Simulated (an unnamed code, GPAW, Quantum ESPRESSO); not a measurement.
# Monolayer T-Tl2O: surface electronic structure, part 7 of 7

Wanted: the bands by layer, the work function or ionisation potential, and valence spectra of monolayer T-Tl2O. Spin–orbit coupling is left out of the bands unless a step names it.

unnamed code, Quantum ESPRESSO 7.5 and GPAW 26.7.0; DFT, LDA, plane-wave PAW, default files, scalar-relativistic (the session's first sound run).

So far. Step 2 (The crystal that the slab is cut from): At this lattice the functional leaves a pressure of -3.6 GPa, which narrows the bands against the functional's own equilibrium. Step 4 (Layer-resolved bands, DOS and potential): The largest force component on a free atom is 0.054 eV/Å, a little over the usual target of 0.03 eV/Å.

## Step 9: The same cell in GPAW

This step: DFT, LDA, PAW datasets of GPAW, plane waves, scalar-relativistic (GPAW 26.7.0).

GPAW, with its own PAW datasets and plane waves, is a further check on the main run's cell.

Contents of run.py:

```python
import json
import numpy as np
from ase import Atoms
from ase.parallel import paropen
from gpaw import GPAW, PW, FermiDirac, Mixer, MixerDif, setup_paths

atoms = Atoms(['Tl', 'O', 'Tl'],
              cell=[[3.35045, 0.002422, -0.0], [-1.677442, 2.900433, 0.0], [-0.0, -0.0, 18.019467]],
              scaled_positions=[[0.00903, 0.004515, 0.585044], [0.675706, 0.337853, 0.500038], [0.342312, 0.671156, 0.41503]],
              pbc=(True, True, True))
params = dict(mode=PW(500),
              xc='LDA',
              kpts={'size': (12, 12, 1), 'gamma': True},
              occupations=FermiDirac(0.02),
              nbands=-8,
              maxiter=200,
              txt='gs.txt',
              mixer=Mixer(0.05, 8, 80))
atoms.calc = calc = GPAW(**params)
atoms.get_potential_energy()
ef = calc.get_fermi_level()
nk, ns = len(calc.get_ibz_k_points()), calc.get_number_of_spins()
out = dict(free=atoms.get_potential_energy(force_consistent=True), ef=ef, nel=calc.get_number_of_electrons(), cell=atoms.cell[:], frac=atoms.get_scaled_positions(wrap=False),
           eig=[[calc.get_eigenvalues(k, s) for k in range(nk)] for s in range(ns)], forces=atoms.get_forces(apply_constraint=False))
out['v'] = calc.get_electrostatic_potential().mean(axis=(0, 1))
out['site_potential'] = calc.get_atomic_electrostatic_potentials()
dos = calc.dos(shift_fermi_level=False)
e = ef + np.arange(-30, 12, 0.05)
out['e'], out['dos'] = e - ef, dos.raw_dos(e, width=0.12)
kpts = [[0.5, 0.0, 0.0], [0.45, 0.0, 0.0], [0.4, 0.0, 0.0], [0.35, 0.0, 0.0], ..., [0.027778, 0.027778, 0.0]]  # list cut here
bands = calc.fixed_density(kpts=kpts, symmetry='off', txt='bands.txt', convergence={'bands': -2})
out['band_e'] = [[bands.get_eigenvalues(k, s) for k in range(len(kpts))] for s in range(ns)]
bands.write('bands.gpw', mode='all')
with paropen('out.json', 'w') as f:
    json.dump(out, f, default=lambda a: a.tolist())
```

Run with:

```bash
$ OMP_NUM_THREADS=1 mpirun -n 4 gpaw python run.py > run.log
```

Numbers of over 12 decimals in the logs are rounded to 6 here.

The log of the run:

```text
__  _  _
 | _ |_)|_||  |
 |__||  | ||/\| - 26.7.0

units:  Angstrom and eV
cores:  4
OpenMP: True

Versions:

Paths:

Git-hashes:

OMP_NUM_THREADS: 1

Environment variables:
  GPAW_CPUPY:          False
  GPAW_DEBUG:          False
  GPAW_MPI_BACKEND:    cgpaw
  GPAW_MPI_OPTIONS:    None
  GPAW_NO_C_EXTENSION: False
  GPAW_NO_GPU_MPI:     False
  GPAW_TRACE:          False
  GPAW_USE_GPUS:       False

Input parameters:
  mode=PW(ecut=500.0),
  kpts=MonkhorstPack(size=(12, 12, 1), gamma=True),
  maxiter=200,
  mixer=Pulay(name='pulay', nmaxold=8, beta=0.05, weight=80, sigma=0.015, g_ss=None),
  nbands=-8,
  occupations=Occupations(name='fermi-dirac', width=0.02, fixmagmom=False),
  xc=XC(name='LDA')

Diagonalizing LCAO Hamiltonian
Converting LCAO to pw mode

       Tl
            O

         Tl

Atoms  # Å, Bohr magnetons
|   | symbol |        x |        y |         z |    initial magnetic moments |
|---|--------|----------|----------|-----------|-----------------------------|
| 0 |     Tl | 0.022681 | 0.013117 | 10.542181 | ( 0.0000,  0.0000,  0.0000) |
| 1 |      O | 1.697190 | 0.981557 |  9.010418 | ( 0.0000,  0.0000,  0.0000) |
| 2 |     Tl | 0.021074 | 1.947472 |  7.478619 | ( 0.0000,  0.0000,  0.0000) |

Unit cell  # Å
| periodic |         x |         y |         z |   lengths |     angles |
|----------|-----------|-----------|-----------|-----------|------------|
|      yes |  3.350450 |  0.002422 | -0.000000 |  3.350451 |  90.000000 |
|      yes | -1.677442 |  2.900433 |  0.000000 |  3.350571 |  90.000000 |
|      yes | -0.000000 | -0.000000 | 18.019467 | 18.019467 | 120.001176 |

Number of symmetries: 1
Symmetry operations  # r_c * U_cc + t_c -> r_c
|   | kind |            matrix            |
|---|------|------------------------------|
| 0 |  E   |  1, 0, 0,  0, 1, 0,  0, 0, 1 |

BZ-sampling:
  Number of BZ points: 144
  Number of IBZ points: 74

  Monkhorst-Pack size: [12, 12, 1]
  Monkhorst-Pack shift: [0.041667, 0.041667, 0.0]

K-points  # in reciprocal-cell coordinates
|     |                                coordinates |     weight |
|-----|--------------------------------------------|------------|
|   0 | ( -0.00000000,  -0.00000000,   0.00000000) | 0.00694444 |
|   1 | ( -0.00000000,   0.08333333,   0.00000000) | 0.01388889 |
|   2 | ( -0.00000000,   0.16666667,   0.00000000) | 0.01388889 |
|   3 | ( -0.00000000,   0.25000000,   0.00000000) | 0.01388889 |
|   4 | ( -0.00000000,   0.33333333,   0.00000000) | 0.01388889 |
|   5 | ( -0.00000000,   0.41666667,   0.00000000) | 0.01388889 |
|   6 | ( -0.00000000,   0.50000000,   0.00000000) | 0.00694444 |
|   7 | (  0.08333333,  -0.41666667,   0.00000000) | 0.01388889 |
|   8 | (  0.08333333,  -0.33333333,   0.00000000) | 0.01388889 |
|   9 | (  0.08333333,  -0.25000000,   0.00000000) | 0.01388889 |
| ... |                                            |            |
|  73 | (  0.50000000,   0.50000000,   0.00000000) | 0.00694444 |

Plane wave coefficients: 4488
Cutoff: 500.0 eV

Spin-components: 1 (collinear spins)
Bands:           24
Projectors:      17
Spin-degeneracy: 2
Datatype:        complex128

  Storage: CPU
  Wave functions: 124_945_152 bytes (31_236_288 per core)
  Projectors: 119_739_104 bytes (29_934_776 per core)

Parallelization:
  kpt:    4
  domain: 1
  band:   1

Density:
  Valence electrons: 32.0
  Components: 1
  Grid points: [18 18 96]
  Charge: 0.0  # |e|

Potential:
  Grid points: [18 18 96]

species:
  Tl:
    name:    Thallium
    Z:       81.0
    valence: 13
    core:    68
    charge:  0.0  # [|e|]
    file:    Tl.LDA.gz
    compensation charges:
      type: gauss
      rc: 0.38  # [Å]
      lmax: 2
    cutoffs:
      filter: 2.11  # [Å]
      core: 2.55  # [Å]
    projectors
    | kind |    occ | energy [eV] | rcut [Å] |
    |------|--------|-------------|----------|
    |   6s |  2.000 |      -9.777 |    1.212 |
    |   6p |  1.000 |      -2.584 |    1.270 |
    |   5d | 10.000 |     -15.654 |    1.191 |
    |    s |        |      17.435 |    1.212 |
    |    p |        |      24.627 |    1.270 |
    |    d |        |      11.557 |    1.191 |

    Using partial waves for Tl as LCAO basis

  O:
    name:    Oxygen
    Z:       8.0
    valence: 6
    core:    2
    charge:  0.0  # [|e|]
    file:    O.LDA.gz
    compensation charges:
      type: gauss
      rc: 0.21  # [Å]
      lmax: 2
    cutoffs:
      filter: 1.17  # [Å]
      core: 0.83  # [Å]
    projectors
    | kind |    occ | energy [eV] | rcut [Å] |
    |------|--------|-------------|----------|
    |   2s |  2.000 |     -23.752 |    0.688 |
    |   2p |  4.000 |      -9.195 |    0.598 |
    |    s |        |       3.459 |    0.688 |
    |    p |        |      18.016 |    0.598 |
    |    d |        |       0.000 |    0.619 |

    Using partial waves for O as LCAO basis

Reference energy: -1101523.583104  # eV

eigensolver:
  PPCG
  Converge bands: occupied
  niter=2

density mixing:
  Pulay-Mixer
  Linear mixing parameters: 0.05
  Old densities: 8
  Fourier metric: weight=80, sigma=0.015

occupation numbers:
  Fermi-Dirac:
    width: 0.0200  # eV

poisson solver:
  ecut: 4000.0  # eV

xc functional:
  name: None

convergence criteria:
- Maximum [total energy] change in last 3 cyles: 0.0005 eV / valence electron
- Maximum integral of absolute [dens]ity change: 0.0001 electrons / valence electron
- Maximum integral of absolute [eigenst]ate change: 4e-08 eV^2 / valence electron
maximum number of iterations: 200

SCF iterations
|iter     |      energy | eigst |  dens |
|---------|-------------|-------|-------|
|iter:   1|  -15.368347 | -0.32 |       |
|iter:   2|  -14.661940 | -1.76 | -1.17 |
|iter:   3|  -13.591444 | -1.20 | -1.23 |
|iter:   4|  -13.715244 | -1.72 | -1.46 |
|iter:   5|  -13.537335 | -2.37 | -1.50 |
|iter:   6|  -13.491863 | -3.43 | -1.69 |
|iter:   7|  -13.448589 | -2.38 | -1.87 |
|iter:   8|  -13.448878 | -3.68 | -2.72 |
|iter:   9|  -13.448282c| -3.96 | -2.59 |
|iter:  10|  -13.448294c| -5.70 | -2.91 |
|iter:  11|  -13.447948c| -4.57 | -2.92 |
|iter:  12|  -13.447902c| -5.49 | -3.36 |
|iter:  13|  -13.447903c| -7.01 | -4.31c|
|iter:  14|  -13.447903c| -7.68c| -4.36c|

Converged in 14 steps
Energy contributions relative to reference atoms: (reference = -1101523.583104)

Energy contributions:
  Kinetic:          20.176831
  Coulomb:         -18.203668
  Zero:              0.078903
  External:          0.000000
  Xc:              -15.499968
  Entropy:          -0.000000
  Spinorbit:         0.000000
  ----------------------------
  Free energy:     -13.447903
  Extrapolated:    -13.447903

dipole moment: (-9.302914, -10.169880, 0.000017)  # |e|*Ang

Fermi level: -0.933
Eigenvalues  # (at kpt = [-0.000, -0.000, 0.000])
| band index |      eig [eV] | occ [0-2] |
|------------|---------------|-----------|
|          0 |       -18.385 |     2.000 |
|        ... |               |           |
|          8 |       -11.096 |     2.000 |
|          9 |       -11.043 |     2.000 |
|         10 |       -11.043 |     2.000 |
|         11 |        -8.328 |     2.000 |
|         12 |        -7.140 |     2.000 |
|         13 |        -2.560 |     2.000 |
|         14 |        -2.560 |     2.000 |
|         15 |        -2.401 |     2.000 |
|         16 |         0.269 |     0.000 |
|         17 |         2.886 |     0.000 |
|         18 |         3.723 |     0.000 |
|         19 |         5.070 |     0.000 |
|         20 |         5.071 |     0.000 |
|         21 |         7.681 |     0.000 |
|         22 |         8.123 |     0.000 |
|         23 |         9.241 |     0.000 |

Gap: 0.451 eV
Transition (v -> c):
  (s=0, k=62, n=15, [0.42, 0.17, 0.00]) -> (s=0, k=73, n=16, [0.50, 0.50, 0.00])
Direct/indirect transitions are different
Direct gap: 0.502 eV
Transition at: (s=0, k=67, n=15, [0.50, -0.00, 0.00])

Forces  # eV/Ang
|        x |        y |        z |
|----------|----------|----------|
| -0.00005 | -0.00004 |  0.02024 |  # Tl   0
| -0.00024 | -0.00021 | -0.00049 |  # O    1
|  0.00016 |  0.00010 | -0.02063 |  # Tl   2

```

Numbers from this step:

* free energy: -13.45 eV
* Fermi energy: -0.9330 eV
* gap on the k-mesh: 0.4514 eV
* ionisation potential, upper face: 5.107 eV
* upper vacuum level less the lowest empty level (Kohn–Sham affinity): 4.655 eV
* ionisation potential, lower face: 5.107 eV

A(k,E), total over k along the path and E. Zero: valence-band maximum.

Ten even steps from '_' (0.01 eV⁻¹) to '@' (2.95 eV⁻¹), each cell a mean:
```
____++----....::--++::________::====__**==--::....----++____
____::..::====--..::..________::..::--**--::--====::..::____
__::++--__________==++__________--++--..--__________--++::__
====..::..______--__::========++@@....____--______..::..====
__::____--____..::____..______::::==..____::..____--____::__
__..____..==----______________--____________----==..____..__
::..________..________::____--________________..________..::
--______________________====..____________________________--
--______________________++++==--....______________________--
::::::::..______..--..--______::##++++==--..______..::::::::
__------++##%%**==::==::______==::==++::::==**%%##++------__
--####**%%%%##%%##**%%++::--==________==**%%%%##%%%%**####--
==----==..______--==::++--::__________====::______..==----==
--______________________++==::====--==..__________________--
--______________________++++%%..__....____________________--
::..__________________--____..--__::____________________..::
__::________________..::______::**----__________________::__
__....______________::________======::::______________....__
====**==::......--++++========..__..==##++--......::==**====
....::==::--==--::==......____________..==::--==--::==::....
______::==..__::==________________________==::__..==::______
________..====--____________________________--====..________
```
Columns: k along the path (Å⁻¹) from 0 to 5.12 (not evenly spaced); rows upwards: E (eV) from -7.47 to 4.70.

Peaks of A(k,E) at the labelled points: for each region the eleven nearest the zero at most, each over 6 % of that point's highest, and the highest may be left out; weight and spread sum the levels within three half widths or 0.3 eV, so near peaks share levels. Peaks of the spectral function, the first 40 of 98 rows:

| point | weight on | E (eV) | A (1/eV) | weight near the peak | rms spread of levels (eV) |
| --- | --- | --- | --- | --- | --- |
| (½,0) | total | -5.73 | 3.191 | 1 | 0 |
| (½,0) | total | -3.43 | 3.267 | 1 | 0 |
| (½,0) | total | -2.69 | 3.305 | 1 | 0 |
| (½,0) | total | -1.95 | 3.256 | 1 | 0 |
| (½,0) | total | -0.05 | 3.325 | 1 | 0 |
| (½,0) | total | 0.45 | 3.322 | 1 | 0 |
| (½,0) | total | 2.83 | 3.19 | 1 | 0 |
| (½,0) | top | -5.73 | 0.562 | 0.176 | 0 |
| (½,0) | top | -3.43 | 0.627 | 0.189 | 0 |
| (½,0) | top | -2.69 | 1.249 | 0.387 | 0 |
| (½,0) | top | -1.95 | 0.15 | 0.038 | 0 |
| (½,0) | top | -0.05 | 1.153 | 0.346 | 0 |
| (½,0) | top | 0.45 | 1.283 | 0.389 | 0 |
| (½,0) | top | 2.83 | 1.042 | 0.327 | 0 |
| (½,0) | middle | -5.73 | 1.377 | 0.432 | 0 |
| (½,0) | middle | -3.43 | 1.082 | 0.334 | 0 |
| (½,0) | middle | -2.69 | 0.254 | 0.059 | 0 |
| (½,0) | middle | -1.95 | 2.57 | 0.808 | 0 |
| (½,0) | middle | -0.05 | 0.845 | 0.259 | 0 |
| (½,0) | middle | 0.45 | 0.308 | 0.085 | 0 |
| (½,0) | middle | 2.83 | 0.762 | 0.239 | 0 |
| Γ | total | -7.17 | 3.202 | 1 | 0 |
| Γ | total | -5.97 | 3.193 | 1 | 0 |
| Γ | total | -1.39 | 7.301 | 3 | 0.075 |
| Γ | total | 1.43 | 3.202 | 1 | 0 |
| Γ | total | 4.05 | 3.236 | 1 | 0 |
| Γ | top | -7.17 | 0.973 | 0.304 | 0 |
| Γ | top | -5.97 | 1.149 | 0.361 | 0 |
| Γ | top | -1.23 | 0.75 | 0.258 | 0.051 |
| Γ | top | 1.43 | 0.871 | 0.273 | 0 |
| Γ | top | 4.05 | 1.133 | 0.354 | 0 |
| Γ | middle | -7.17 | 0.403 | 0.125 | 0 |
| Γ | middle | -5.97 | 0.462 | 0.144 | 0 |
| Γ | middle | -1.39 | 5.829 | 2.083 | 0.06 |
| Γ | middle | 1.43 | 0.896 | 0.279 | 0 |
| (0,½) | total | -5.73 | 3.191 | 1 | 0 |
| (0,½) | total | -3.43 | 3.266 | 1 | 0 |
| (0,½) | total | -2.69 | 3.305 | 1 | 0 |
| (0,½) | total | -1.95 | 3.256 | 1 | 0 |
| (0,½) | total | -0.05 | 3.324 | 1 | 0 |

From the valence-band maximum. The planar mean, electrostatic potential by z:

| z (Å) | planar mean, electrostatic potential (eV) |
| --- | --- |
| 0.0 | 5.11 |
| 0.5 | 5.11 |
| 1.0 | 5.11 |
| 1.5 | 5.11 |
| 2.0 | 5.11 |
| 2.5 | 5.11 |
| 3.0 | 5.11 |
| 3.5 | 5.10 |
| 4.0 | 5.10 |
| 4.5 | 5.09 |
| 5.0 | 5.04 |
| 5.5 | 4.85 |
| 6.0 | 4.10 |
| 6.5 | 1.11 |
| 7.0 | -9.71 |
| 7.5 | -21.4 |
| 8.0 | -8.44 |
| 8.5 | -0.305 |
| 9.0 | -6.17 |
| 9.5 | -0.297 |
| 10.0 | -7.82 |
| 10.5 | -21.2 |
| 11.0 | -10.4 |
| 11.5 | 0.871 |
| 12.0 | 4.04 |
| 12.5 | 4.84 |
| 13.0 | 5.04 |
| 13.5 | 5.09 |
| 14.0 | 5.10 |
| 14.5 | 5.10 |
| 15.0 | 5.11 |
| 15.5 | 5.11 |
| 16.0 | 5.11 |
| 16.5 | 5.11 |
| 17.0 | 5.11 |
| 17.5 | 5.11 |

The DOS has structure finer than the step of the table below, so its rows give means over 0.5 eV, whole bins alone (the curve runs from -18.5 to 6.93 eV). Peaks (eV: height): -16.87: 5.60, -10.37: 21.0, -9.87: 29.3, -5.67: 5.28, -0.77: 4.18, 5.73: 4.57.

DOS against E, zero at the valence-band maximum; means over each step:

| E (eV) | DOS (states/eV/cell) |
| --- | --- |
| -18.0 | 0 |
| -17.5 | 0.117 |
| -17.0 | 3.29 |
| -16.5 | 0.592 |
| -16.0 | 0 |
| -15.5 | 0 |
| -15.0 | 0 |
| -14.5 | 0 |
| -14.0 | 0 |
| -13.5 | 0 |
| -13.0 | 0 |
| -12.5 | 0 |
| -12.0 | 0 |
| -11.5 | 0 |
| -11.0 | 0.230 |
| -10.5 | 13.3 |
| -10.0 | 22.7 |
| -9.5 | 3.79 |
| -9.0 | 1.6e-4 |
| -8.5 | 0 |
| -8.0 | 0 |
| -7.5 | 0.0129 |
| -7.0 | 0.431 |
| -6.5 | 0.490 |
| -6.0 | 1.56 |
| -5.5 | 2.89 |
| -5.0 | 0.881 |
| -4.5 | 0.520 |
| -4.0 | 0.789 |
| -3.5 | 0.447 |
| -3.0 | 1.02 |
| -2.5 | 0.896 |
| -2.0 | 2.70 |
| -1.5 | 2.59 |
| -1.0 | 2.69 |
| -0.5 | 1.59 |
| 0.0 | 0.500 |
| 0.5 | 0.0817 |
| 1.0 | 0.397 |
| 1.5 | 0.318 |
| 2.0 | 0.860 |
| 2.5 | 0.836 |
| 3.0 | 2.16 |
| 3.5 | 1.33 |
| 4.0 | 1.32 |
| 4.5 | 1.46 |
| 5.0 | 1.87 |
| 5.5 | 2.72 |
| 6.0 | 2.27 |
| 6.5 | 3.31 |

Levels are drawn here with a half width of 0.1 eV, so heights of A(k,E) don't compare between steps with other widths.

## Step 10: One cell, several programs

Each program ran the same cell and functional with its own potentials and basis. Levels are from each run's zero of energy.

| quantity | unnamed code | QE | GPAW |
| --- | --- | --- | --- |
| ionisation potential, upper face (eV) | 5.10 | 5.11 | 5.11 |
| level at (½,0) (eV) | -2.73 | -2.73 | -2.69 |
| level at (½,0) (eV) | -1.89 | -1.88 | -1.94 |
| level at (½,0) (eV) | -0.05 | -0.05 | -0.05 |
| level at (½,0) (eV) | 0.51 | 0.51 | 0.45 |
| level at Γ (eV) | -1.36 | -1.35 | -1.39 |
| level at Γ (eV) | -1.36 | -1.35 | -1.39 |
| level at Γ (eV) | -1.20 | -1.20 | -1.24 |
| level at Γ (eV) | 1.48 | 1.49 | 1.44 |
| level at (0,½) (eV) | -2.73 | -2.73 | -2.69 |
| level at (0,½) (eV) | -1.89 | -1.88 | -1.94 |
| level at (0,½) (eV) | -0.05 | -0.05 | -0.05 |
| level at (0,½) (eV) | 0.51 | 0.51 | 0.45 |

## Step 11: Outcome

```
ionisation potential                                                          : 5.10 eV
electron affinity (Kohn–Sham)                                                 : 4.59 eV
Tl 5d centre of the filled part above −10 eV, from the plotted curve, layer 3 : -9.56 eV
Tl 5d centre of the filled part above −10 eV, from the plotted curve, layer 1 : -9.56 eV
```

**Reading.** The valence top of monolayer T-Tl2O lies 5.10 eV below the vacuum and the lowest empty level 4.59 eV. The gap on the path is indirect, from a point between (½,½) and Γ to (½,0). At 1486.7 eV the valence spectrum has its highest listed peak within 13 eV at 10.0 eV (Tl 5d). The shell named is the one with most of the intensity, cross sections included, not always the one with most states there. The plane-wave programs agree on the ionisation potential, upper face to 0.01 eV. Over the 12 levels in this table, those of QE differ from the unnamed code's by 0.004 eV on average and 0.009 eV at most, matching each to the nearest level within 0.3 eV. Over the 12 levels in this table, those of GPAW differ from the unnamed code's by 0.037 eV on average and 0.055 eV at most, matching each to the nearest level within 0.3 eV. The structure comes from a computed Materials Project entry, not from a measurement. Semilocal functionals put filled localised shells such as Tl 5d too near the top of the filled states. Spin–orbit coupling is left out, which matters for the heavy atoms here. The affinity uses the Kohn–Sham gap, which is too small, so the true affinity is lower and the true ionisation potential usually higher.

[Logs are printed without paths, hosts, clocks, repeated set-up lines and the standing remarks that a program may print on its own settings, such as how far it seeks lower states.]

[Hosts, paths, dates, database ids (printed as entryN), source tags and the programs' standing remarks are cut or masked in the printed files.]

[Maps of the electrostatic potential energy from the unnamed code leave out the sawtooth potential of an applied field or a dipole correction, so their vacuum need not be flat; work functions include it.]
